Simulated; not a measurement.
# The substitutional impurity Sb_Ca in CaO (Fm-3m) at charge −1

One charge state (−1) of a substitutional impurity in CaO (Fm-3m), run in a cell of 54 host atoms with 1 Ca taken out and 1 Sb put in.

Main program and level: unnamed code; plane-wave PAW DFT, r2SCAN; relaxation and single points of a defect supercell at fixed charge in a uniform background.

## Step 1: The starting structure

The cell holds 54 atoms: 26 Ca, 27 O and 1 Sb. Cell: a = 10.173 Å, b = 10.173 Å, c = 10.173 Å, α = 60.0°, β = 60.0°, γ = 60.0°. It derives from CaO (space group Fm-3m). Nearest the centre at fractional (0.667, 0.667, 0.333): Sb51 at 0.00 Å, O28 at 2.40 Å, O44 at 2.40 Å, O32 at 2.40 Å, O34 at 2.40 Å, O46 at 2.40 Å, O50 at 2.40 Å, Ca21 at 3.39 Å. The cell carries charge −1.

The host's dielectric constants go in as inputs: 3.85 for the electrons alone, 16.67 with the ions, computed on the host (DFPT, PBEsol, on the r2SCAN cell), and a cell off the functional's own equilibrium shifts the ionic part.

The cell's shortest repeat is 10.2 Å.

## Step 2: Relaxation, r2SCAN

Each atom starts 0.05 Å or so off its site in a random direction: a symmetric start keeps its symmetry, and would miss off-centre moves and Jahn–Teller distortions. Forces are taken at one point at (¼, ¼, ¼). The cell holds 1 electron more than the neutral one, with a uniform background that keeps it neutral on the whole.

qm1.relax/input.yaml reads:

```yaml
crystal:
  lattice:
    - [0.0, 7.19307716, 7.19307716]
    - [7.19307716, 0.0, 7.19307716]
    - [7.19307716, 7.19307716, 0.0]
  atoms:
    - { symbol: Ca, position: [0.0, 0.0, 0.0] }
    - { symbol: O, position: [0.16666667, 0.16666667, 0.16666667] }
    - { symbol: Ca, position: [0.0, 0.0, 0.33333333] }
    - { symbol: O, position: [0.16666667, 0.16666667, 0.5] }
    - { symbol: Ca, position: [0.0, 0.0, 0.66666667] }
    - { symbol: O, position: [0.16666667, 0.16666667, 0.83333333] }
    - { symbol: Ca, position: [0.0, 0.33333333, 0.0] }
    - { symbol: O, position: [0.16666667, 0.5, 0.16666667] }
    - { symbol: Ca, position: [0.0, 0.33333333, 0.33333333] }
    - { symbol: O, position: [0.16666667, 0.5, 0.5] }
    - { symbol: Ca, position: [0.0, 0.33333333, 0.66666667] }
    - { symbol: O, position: [0.16666667, 0.5, 0.83333333] }
    - { symbol: Ca, position: [0.0, 0.66666667, 0.0] }
    - { symbol: O, position: [0.16666667, 0.83333333, 0.16666667] }
    - { symbol: Ca, position: [0.0, 0.66666667, 0.33333333] }
    - { symbol: O, position: [0.16666667, 0.83333333, 0.5] }
    - { symbol: Ca, position: [0.0, 0.66666667, 0.66666667] }
    - { symbol: O, position: [0.16666667, 0.83333333, 0.83333333] }
    - { symbol: Ca, position: [0.33333333, 0.0, 0.0] }
    - { symbol: O, position: [0.5, 0.16666667, 0.16666667] }
    - { symbol: Ca, position: [0.33333333, 0.0, 0.33333333] }
    - { symbol: O, position: [0.5, 0.16666667, 0.5] }
    - { symbol: Ca, position: [0.33333333, 0.0, 0.66666667] }
    - { symbol: O, position: [0.5, 0.16666667, 0.83333333] }
    - { symbol: Ca, position: [0.33333333, 0.33333333, 0.0] }
    - { symbol: O, position: [0.5, 0.5, 0.16666667] }
    - { symbol: Ca, position: [0.33333333, 0.33333333, 0.33333333] }
    - { symbol: O, position: [0.5, 0.5, 0.5] }
    - { symbol: Ca, position: [0.33333333, 0.33333333, 0.66666667] }
    - { symbol: O, position: [0.5, 0.5, 0.83333333] }
    - { symbol: Ca, position: [0.33333333, 0.66666667, 0.0] }
    - { symbol: O, position: [0.5, 0.83333333, 0.16666667] }
    - { symbol: Ca, position: [0.33333333, 0.66666667, 0.33333333] }
    - { symbol: O, position: [0.5, 0.83333333, 0.5] }
    - { symbol: Ca, position: [0.33333333, 0.66666667, 0.66666667] }
    - { symbol: O, position: [0.5, 0.83333333, 0.83333333] }
    - { symbol: Ca, position: [0.66666667, 0.0, 0.0] }
    - { symbol: O, position: [0.83333333, 0.16666667, 0.16666667] }
    - { symbol: Ca, position: [0.66666667, 0.0, 0.33333333] }
    - { symbol: O, position: [0.83333333, 0.16666667, 0.5] }
    - { symbol: Ca, position: [0.66666667, 0.0, 0.66666667] }
    - { symbol: O, position: [0.83333333, 0.16666667, 0.83333333] }
    - { symbol: Ca, position: [0.66666667, 0.33333333, 0.0] }
    - { symbol: O, position: [0.83333333, 0.5, 0.16666667] }
    - { symbol: Ca, position: [0.66666667, 0.33333333, 0.33333333] }
    - { symbol: O, position: [0.83333333, 0.5, 0.5] }
    - { symbol: Ca, position: [0.66666667, 0.33333333, 0.66666667] }
    - { symbol: O, position: [0.83333333, 0.5, 0.83333333] }
    - { symbol: Ca, position: [0.66666667, 0.66666667, 0.0] }
    - { symbol: O, position: [0.83333333, 0.83333333, 0.16666667] }
    - { symbol: Sb, position: [0.66666667, 0.66666667, 0.33333333] }
    - { symbol: O, position: [0.83333333, 0.83333333, 0.5] }
    - { symbol: Ca, position: [0.66666667, 0.66666667, 0.66666667] }
    - { symbol: O, position: [0.83333333, 0.83333333, 0.83333333] }
  host:
    repeats: [3, 3, 3]
    atoms:
      - { symbol: Ca, position: [0.0, 0.0, 0.0] }
      - { symbol: O, position: [0.5, 0.5, 0.5] }
total_charge: -1
basis:
  ecutwfc: 500
  xc_grid: 2
hamiltonian:
  xc: r2scan
  pseudopotentials: { kind: paw, paw: { folder: soft_1 } }
kpoints:
  mp_grid: { grid: [1, 1, 1], shift: [0.25, 0.25, 0.25] }
scf:
  occupations: { method: fixed }
  max_iter: 80
output:
  forces: true
  charged_corrections:
    epsilon: 3.85
    static_epsilon: 16.67
    defect_position: [0.666667, 0.666667, 0.333333]
relax:
  f_tol: 0.02
  max_steps: 80
  random_displacement: { amplitude: 0.05, seed: 1111 }
checkpoint:
  write: "../qm1.relax.run"
  compress: false
  write_wavefunctions: true
  write_every: 100000
```

Command:

```bash
$ dft run input.yaml --threads 4 --pin off --max-ram 15073MiB --backend cpu --events-out ev --progress --plain --runs-dir out
```

Numbers of over 12 decimals in the logs are rounded to 6 here.

The log of the run:

```text
[... repeated set-up lines and file paths are left out, and long positions are rounded to six places ...]
Engine: dft, aarch64-unknown-linux-gnu
Pseudopotentials: kind: paw
Pseudopotential: Ca, paw, valence charge 10, recommended cutoff 500 eV (meta_gga), soft_1/Ca.paw
Pseudopotential: O, paw, valence charge 6, recommended cutoff 500 eV (meta_gga), soft_1/O.paw
Pseudopotential: Sb, paw, valence charge 15, recommended cutoff 500 eV (meta_gga), soft_1/Sb.paw
Functional definition: r2SCAN
  parameter k0 = 0.174
  parameter k1 = 0.065
  parameter a1 = 4.9479
  exchange = r2scan_x(k0 = k0, k1 = k1, a1 = a1)
  correlation = r2scan_c
Crystal: 54 atoms, lattice volume = 744.345 Å³
Basis set: ecut = 500 eV, 18883 PW (Γ), exchange–correlation on 150×150×150 points (8 copies of the dense FFT grid, shifted against one another)
Bands: 273, of which v1, the nominal top of the filled ones, is band 219 counted from 1 (218 counted from 0)
Symmetry: 1 space group operations
k-points: 1
Non-local potential: Ca, projectors of the file, l = 0: 3, l = 1: 2, l = 2: 2
Non-local potential: O, projectors of the file, l = 0: 2, l = 1: 2, l = 2: 1
Non-local potential: Sb, projectors of the file, l = 0: 2, l = 1: 2, l = 2: 2, l = 3: 1
PAW form: soft (Blöchl's): semilocal exchange-correlation on the pseudo side does not see the compensation charge
PAW frozen core: Ca, regenerated for the run's functional (the file was generated under x = pbe(κ = 0.804, μ = 0.219515), c = pbe(β = 0.066725))
PAW frozen core: O, regenerated for the run's functional (the file was generated under x = pbe(κ = 0.804, μ = 0.219515), c = pbe(β = 0.066725))
PAW frozen core: Sb, regenerated for the run's functional (the file was generated under x = pbe(κ = 0.804, μ = 0.219515), c = pbe(β = 0.066725))
PAW one-centre angular grid: Ca, 302 points (default); XC on 160 Gauss nodes
PAW one-centre angular grid: O, 302 points (default); XC on 160 Gauss nodes
PAW one-centre angular grid: Sb, 590 points (default); XC on 160 Gauss nodes
Initial density: superposition of atomic densities (chi_scale 0.1, normalization cell, long waves kept (reshape's long-wave potential 0.24 eV rms))
Initial wavefunctions: pseudopotential atomic-orbital guess
Functional: x = r2scan, c = r2scan; τ floored in thin density (d = 2e-4 eV/Å³)
SCF iter   1: F=—  HF=-69308.999457 eV  |F-HF|=—  |Δ(HF+E_count)|=         —  Δρ=9.27e-2  dr2=7.85e1  dr2_τ=1.44e0  ethr=3.10e-3  ⟨swp⟩=9.0  Hψ=1154  notcnv=0  defer=54
preconditioner: auto → Resta (q_TF=auto, 2.498 Å⁻¹)  ε∞=3.1  [insulator: Δε(μ)=0.011 eV  Ē_g=18.331 eV  n_scr=180 (ndim 8)  ℏωp=26.7 eV  f_vac=0.000  ε∞_Penn≈3.1]
SCF iter   2: F=—  HF=-69297.680343 eV  |F-HF|=—  |Δ(HF+E_count)|=    1.13e1  Δρ=3.94e-2  dr2=1.41e1  dr2_τ=2.02e0  ethr=3.10e-3  ⟨swp⟩=6.0  Hψ=609  notcnv=0  defer=51
SCF iter   3: F=—  HF=-69296.558876 eV  |F-HF|=—  |Δ(HF+E_count)|=    1.12e0  Δρ=1.75e-2  dr2=2.44e0  dr2_τ=2.09e-1  ethr=3.10e-3  ⟨swp⟩=2.0  Hψ=410  notcnv=0  defer=52
SCF iter   4: F=—  HF=-69297.347718 eV  |F-HF|=—  |Δ(HF+E_count)|=   7.89e-1  Δρ=8.02e-3  dr2=5.57e-1  dr2_τ=2.68e-2  ethr=5.57e-4  ⟨swp⟩=3.0  Hψ=384  notcnv=0  defer=51
SCF iter   5: F=—  HF=-69297.584562 eV  |F-HF|=—  |Δ(HF+E_count)|=   2.37e-1  Δρ=8.55e-3  dr2=1.04e0  dr2_τ=4.08e-2  ethr=1.27e-4  ⟨swp⟩=3.0  Hψ=422  notcnv=0  defer=52
SCF iter   6: F=—  HF=-69297.436871 eV  |F-HF|=—  |Δ(HF+E_count)|=   1.48e-1  Δρ=1.74e-3  dr2=6.76e-2  dr2_τ=1.25e-3  ethr=1.27e-4  ⟨swp⟩=3.0  Hψ=402  notcnv=0  defer=52
SCF iter   7: F=—  HF=-69297.434076 eV  |F-HF|=—  |Δ(HF+E_count)|=   2.80e-3  Δρ=8.67e-4  dr2=1.89e-2  dr2_τ=2.76e-4  ethr=1.54e-5  ⟨swp⟩=4.0  Hψ=319  notcnv=0  defer=52
SCF iter   8: F=—  HF=-69297.433270 eV  |F-HF|=—  |Δ(HF+E_count)|=   8.06e-4  Δρ=2.58e-4  dr2=6.35e-4  dr2_τ=3.60e-5  ethr=4.31e-6  ⟨swp⟩=2.0  Hψ=313  notcnv=0  defer=52
SCF iter   9: F=—  HF=-69297.434899 eV  |F-HF|=—  |Δ(HF+E_count)|=   1.63e-3  Δρ=1.66e-4  dr2=1.88e-4  dr2_τ=1.98e-5  ethr=1.45e-7  ⟨swp⟩=4.0  Hψ=466  notcnv=0  defer=52
SCF iter  10: F=—  HF=-69297.434889 eV  |F-HF|=—  |Δ(HF+E_count)|=   9.53e-6  Δρ=3.25e-5  dr2=1.10e-5  dr2_τ=6.42e-7  ethr=4.29e-8  ⟨swp⟩=2.0  Hψ=338  notcnv=0  defer=52
SCF iter  11: F=-69297.434891 eV  HF=-69297.434892 eV  |F-HF|=7.21e-7  |Δ(HF+E_count)|=   2.51e-6  Δρ=1.55e-5  dr2=1.71e-6  dr2_τ=1.64e-7  ethr=2.28e-9  ⟨swp⟩=6.0  Hψ=775  notcnv=0
SCF 1 converged in 11 iterations: F = -69297.434891 eV  dr2 = 1.71e-6
  greatest PAW one-centre occupation: 0.996 electrons in one spin orbital (limit 2), on the Sb atom at site 50 (counted from 0), in its partial waves of l = 2
relax step   1: F+E_penalty+E_count = -69297.43489082 eV  Δ(F+E_penalty+E_count) = +0.000e0 eV  max|allowed force component| = 6.280e-1 eV/Å  Δτ_max = 0.0000 Å  (11 SCF iters, dr2 threshold 1.00e-5 eV, accepted)
[... the SCF cycles and remarks between the steps are left out from here to the last step ...]
relax step   2: F+E_penalty+E_count = -69297.75843520 eV  Δ(F+E_penalty+E_count) = -3.235e-1 eV  max|allowed force component| = 1.585e0 eV/Å  Δτ_max = 0.1724 Å  (8 SCF iters, dr2 threshold 2.46e-5 eV, accepted)
relax step   3: F+E_penalty+E_count = -69298.72731452 eV  Δ(F+E_penalty+E_count) = -9.689e-1 eV  max|allowed force component| = 1.396e0 eV/Å  Δτ_max = 0.1908 Å  (7 SCF iters, dr2 threshold 1.00e-4 eV, accepted)
relax step   4: F+E_penalty+E_count = -69299.33177151 eV  Δ(F+E_penalty+E_count) = -6.045e-1 eV  max|allowed force component| = 5.865e-1 eV/Å  Δτ_max = 0.1954 Å  (7 SCF iters, dr2 threshold 1.00e-4 eV, accepted)
relax step   5: F+E_penalty+E_count = -69299.43901139 eV  Δ(F+E_penalty+E_count) = -1.072e-1 eV  max|allowed force component| = 4.446e-1 eV/Å  Δτ_max = 0.0689 Å  (6 SCF iters, dr2 threshold 6.07e-5 eV, accepted)
relax step   6: F+E_penalty+E_count = -69299.54788135 eV  Δ(F+E_penalty+E_count) = -1.089e-1 eV  max|allowed force component| = 3.278e-1 eV/Å  Δτ_max = 0.2000 Å  (7 SCF iters, dr2 threshold 3.49e-5 eV, accepted)
relax step   7: F+E_penalty+E_count = -69299.58926016 eV  Δ(F+E_penalty+E_count) = -4.138e-2 eV  max|allowed force component| = 1.397e-1 eV/Å  Δτ_max = 0.0430 Å  (5 SCF iters, dr2 threshold 5.84e-5 eV, accepted)
relax step   8: F+E_penalty+E_count = -69299.62684235 eV  Δ(F+E_penalty+E_count) = -3.758e-2 eV  max|allowed force component| = 9.644e-2 eV/Å  Δτ_max = 0.1159 Å  (7 SCF iters, dr2 threshold 3.54e-6 eV, accepted)
relax step   9: F+E_penalty+E_count = -69299.62959287 eV  Δ(F+E_penalty+E_count) = -2.751e-3 eV  max|allowed force component| = 1.361e-1 eV/Å  Δτ_max = 0.0440 Å  (6 SCF iters, dr2 threshold 1.69e-6 eV, accepted)
relax step  10: F+E_penalty+E_count = -69299.63392358 eV  Δ(F+E_penalty+E_count) = -4.331e-3 eV  max|allowed force component| = 3.181e-2 eV/Å  Δτ_max = 0.0220 Å  (5 SCF iters, dr2 threshold 8.83e-6 eV, accepted)
SCF iter   1: F=—  HF=-69299.631994 eV  |F-HF|=—  |Δ(HF+E_count)|=         —  Δρ=3.06e-4  dr2=6.54e-4  dr2_τ=5.41e-3  ethr=6.71e-7  ⟨swp⟩=5.0  Hψ=677  notcnv=0  defer=52
SCF iter   2: F=—  HF=-69299.632811 eV  |F-HF|=—  |Δ(HF+E_count)|=   8.16e-4  Δρ=1.45e-4  dr2=1.11e-4  dr2_τ=1.39e-5  ethr=1.49e-7  ⟨swp⟩=2.0  Hψ=513  notcnv=0  defer=52
SCF iter   3: F=—  HF=-69299.632803 eV  |F-HF|=—  |Δ(HF+E_count)|=   7.40e-6  Δρ=7.01e-5  dr2=3.11e-5  dr2_τ=4.38e-6  ethr=2.55e-8  ⟨swp⟩=2.0  Hψ=417  notcnv=0  defer=49
SCF iter   4: F=—  HF=-69299.634251 eV  |F-HF|=—  |Δ(HF+E_count)|=   1.45e-3  Δρ=2.51e-5  dr2=3.18e-6  dr2_τ=2.73e-7  ethr=7.11e-9  ⟨swp⟩=2.0  Hψ=417  notcnv=0  defer=49
SCF iter   5: F=—  HF=-69299.634252 eV  |F-HF|=—  |Δ(HF+E_count)|=   1.47e-6  Δρ=1.29e-5  dr2=1.11e-6  dr2_τ=1.29e-7  ethr=7.26e-10  ⟨swp⟩=2.0  Hψ=417  notcnv=0  defer=49
SCF iter   6: F=-69299.634252 eV  HF=-69299.634252 eV  |F-HF|=1.25e-9  |Δ(HF+E_count)|=   1.57e-7  Δρ=3.00e-6  dr2=5.65e-8  dr2_τ=7.61e-9  ethr=2.28e-11  ⟨swp⟩=3.0  Hψ=1018  notcnv=0
SCF 11 converged in 6 iterations: F = -69299.634252 eV  dr2 = 5.65e-8
relax step  11: F+E_penalty+E_count = -69299.63425186 eV  Δ(F+E_penalty+E_count) = -3.283e-4 eV  max|allowed force component| = 1.466e-2 eV/Å  Δτ_max = 0.0073 Å  (6 SCF iters, accepted)
NSCF: frozen V_eff on 1 k-points
the band table was solved once a step of the walk had ended and its energy, with any forces and stress, was formed, with the checks that follow a solve (1251 applications of the Hamiltonian). They found nothing against the state; [...]
iter 1 solved again at ethr=1.29e-11 eV; its pass at ethr=3.10e-3 eV (dr2=5.65e-8 eV) is discarded
SCF iter   1: F=—  HF=-69299.634252 eV  |F-HF|=—  |Δ(HF+E_count)|=         —  Δρ=3.00e-6  dr2=5.65e-8  dr2_τ=7.61e-9  ethr=1.29e-11  ⟨swp⟩=1.0  Hψ=758  notcnv=0
SCF iter   2: F=-69299.634252 eV  HF=-69299.634252 eV  |F-HF|=5.30e-9  |Δ(HF+E_count)|=   1.37e-8  Δρ=1.59e-6  dr2=1.60e-8  dr2_τ=1.42e-9  ethr=1.29e-11  ⟨swp⟩=4.0  Hψ=796  notcnv=0
SCF 12 converged in 2 iterations: F = -69299.634252 eV  dr2 = 1.60e-8
NSCF: frozen V_eff on 1 k-points
the band table was solved once a step of the walk had ended and its energy, with any forces and stress, was formed, with the checks that follow a solve (884 applications of the Hamiltonian). They found nothing against the state; [...]
SCF converged after 2 iterations
Free energy (F): -69299.634252 eV
Harris-Foulkes:  -69299.634252 eV  (|F-HF|=5.30e-9)
Internal energy: -69299.634252 eV  (E = F + TS)
E sigma→0 (E₀):  -69299.634252 eV
Fermi energy:    10.592623 eV
--- Per-component energies (eV) ---
  E_band       = -3033.219871
  E_kinetic    = 11457.118527
  E_local      = -24811.114466  (includes V_loc(G=0)·N_el)
  E_nonlocal   = 4119.092830
  E_hartree    = 8375.891849
  E_xc         = -5380.295164
  E_vxc        = -7628.265408  (∫ρ·V_xc dr)
  E_paw        = -31662.042455  (= ΣΔE_a)
  E_vpaw       = -3389.811686  (= ΣTr[D̂ρ^β])
  E_aug_tail   = 0.007248  (compensation charges beyond the density's cutoff)
  E_vtau       = 467.969487  (kinetic-family band-sum trace: ∫τ·v_τ [+ j·A + Jᵃ·Aᵃ] dr)
  E_ewald      = -31392.198962
  E_core_change = -6.093657  (= ΣΔE_core)
  E_smearing   = -0.000000  (= −TS)
  E_closure    = 0.000000  (closes the sum)
  E_deformation_potential = -19.345517  (in the stress; not in F)
  Σ components = -69299.634252   (vs F -69299.634252, Δ=0.00e0)
--- Forces (eV/Å), atoms counted from 1 ---
  atom   1  Ca     0.00515706     0.00258831     0.00592216
  atom   2  O     -0.00151393    -0.00100446     0.00148020
  [... 25 atoms left out ...]
  atom  28  O      0.00098759     0.00306798    -0.00373869
  [... 3 atoms left out ...]
  atom  32  O     -0.00039744    -0.00666872     0.00305261
  atom  33  Ca     0.00149996     0.00560555     0.00519058
  atom  34  O      0.00050836    -0.00040585    -0.00165899
  atom  35  Ca    -0.00085827    -0.00180905    -0.00315393
  [... 8 atoms left out ...]
  atom  44  O     -0.00058319    -0.00018186    -0.00011643
  atom  45  Ca     0.00210370    -0.00085811     0.00560589
  atom  46  O     -0.00000235     0.00583810    -0.00325673
  [... 3 atoms left out ...]
  atom  50  O     -0.00061630    -0.00222807     0.00453188
  atom  51  Sb    -0.01422009    -0.01247772    -0.01385709
  [... 3 atoms left out ...]
  max |Σ_I F_I| component: 2.32e-2 eV/Å
--- Charged-cell corrections in eV (Makov–Payne, q = -1.000 e, ε = 16.670) ---
  F (periodic)     = -69299.634252  (uncorrected; the corrections below are reported, never added to it)
  E_corr1          = +0.137647  (monopole, q²α_M/2εL)
  F Makov-Payne    = -69299.496605  (F + E_corr1; no measured alignment; for a localised charge, not one spread in a band: unchecked)
  no potential alignment in this run, which stands beside a crystal: run the host's input off dft write-host-input, and read the two finished runs by dft place-levels (neither reads a slab, a wire or a sheet, whose cell leaves a vacuum)
--- Band table (eV) ---
  k-point 0: bands = ["-31.5275", "-31.5092", "-31.4884", "-31.4878", [... 265 left out ...] "16.0008", "16.0167", "16.0172", "16.0609"]
--- Relaxed structure (11 steps of the walk, 11 accepted, 0 SCFs on fresh bases) ---
  F+E_penalty+E_count = -69299.63425186 eV   max|allowed force component| = 1.466e-2 eV/Å
  atoms:
    - { symbol: Ca, position: [0.003317, 0.004372, -0.001833] }
    - { symbol: O, position: [0.166675, 0.167620, 0.168500] }
    [... 25 atoms left out ...]
    - { symbol: O, position: [0.489551, 0.490829, 0.527770] }
    [... 3 atoms left out ...]
    - { symbol: O, position: [0.489630, 0.862127, 0.156473] }
    - { symbol: Ca, position: [0.328305, 0.664613, 0.330222] }
    - { symbol: O, position: [0.481507, 0.850696, 0.516191] }
    - { symbol: Ca, position: [0.332803, 0.671693, 0.667724] }
    [... 8 atoms left out ...]
    - { symbol: O, position: [0.861459, 0.490653, 0.156171] }
    - { symbol: Ca, position: [0.663614, 0.329364, 0.330198] }
    - { symbol: O, position: [0.849503, 0.482692, 0.516019] }
    [... 3 atoms left out ...]
    - { symbol: O, position: [0.849491, 0.850522, 0.148212] }
    - { symbol: Sb, position: [0.640345, 0.641394, 0.306954] }
    [... 3 atoms left out ...]
```

Elapsed: 2.9 min, on 4 threads of Arm Neoverse V1, shared host; peak memory 1.9 GiB.

Relaxation path:

| step | energy less that of the first step (eV) | largest force component (eV/Å) |
| --- | --- | --- |
| 1 | 0.0000 | 0.6280 |
| 2 | -0.3235 | 1.5848 |
| 3 | -1.2924 | 1.3963 |
| 4 | -1.8969 | 0.5865 |
| 5 | -2.0041 | 0.4446 |
| 6 | -2.1130 | 0.3278 |
| 7 | -2.1544 | 0.1397 |
| 8 | -2.1920 | 0.0964 |
| 9 | -2.1947 | 0.1361 |
| 10 | -2.1990 | 0.0318 |
| 11 | -2.1994 | 0.0147 |

The atoms that moved most (Å, from the sites as typed, ahead of the random displacement, the mean shift of all atoms taken out):

| atom | dx | dy | dz | length |
| --- | --- | --- | --- | --- |
| Sb51 | -0.376 | -0.376 | -0.376 | 0.651 |
| O34 | 0.237 | -0.013 | -0.013 | 0.238 |
| O50 | -0.013 | -0.013 | 0.235 | 0.236 |
| O44 | -0.147 | 0.130 | 0.130 | 0.236 |
| O46 | -0.014 | 0.235 | -0.013 | 0.236 |
| O28 | 0.129 | 0.128 | -0.146 | 0.233 |
| O32 | 0.129 | -0.145 | 0.128 | 0.232 |
| O26 | -0.069 | -0.070 | -0.070 | 0.120 |

The largest force component ends at 0.0147 eV/Å, within the tolerance of 0.02 eV/Å. The energy fell by 2.20 eV, counted from the randomly displaced start.

Neighbours of Sb51 at the end:

| atom | distance (Å) |
| --- | --- |
| O32 | 2.281 |
| O28 | 2.282 |
| O44 | 2.284 |
| Ca49 | 2.956 |
| Ca45 | 2.957 |
| Ca33 | 2.957 |
| O46 | 3.052 |
| O50 | 3.052 |
| O34 | 3.054 |

[end of part 1 of 2]

[Logs are printed without paths, hosts, clocks, repeated set-up lines and the standing remarks that a program may print on its own settings, such as how far it seeks lower states.]

[Hosts, paths, dates, database ids (printed as entryN), source tags and the programs' standing remarks are cut or masked in the printed files.]

[A defect's name tells the site on which it was built; relaxed atoms can leave that site.]

[For some hosts the program warned that the k-mesh of the response run may be too coarse for force constants and the static dielectric constant; such warnings are not shown here.]
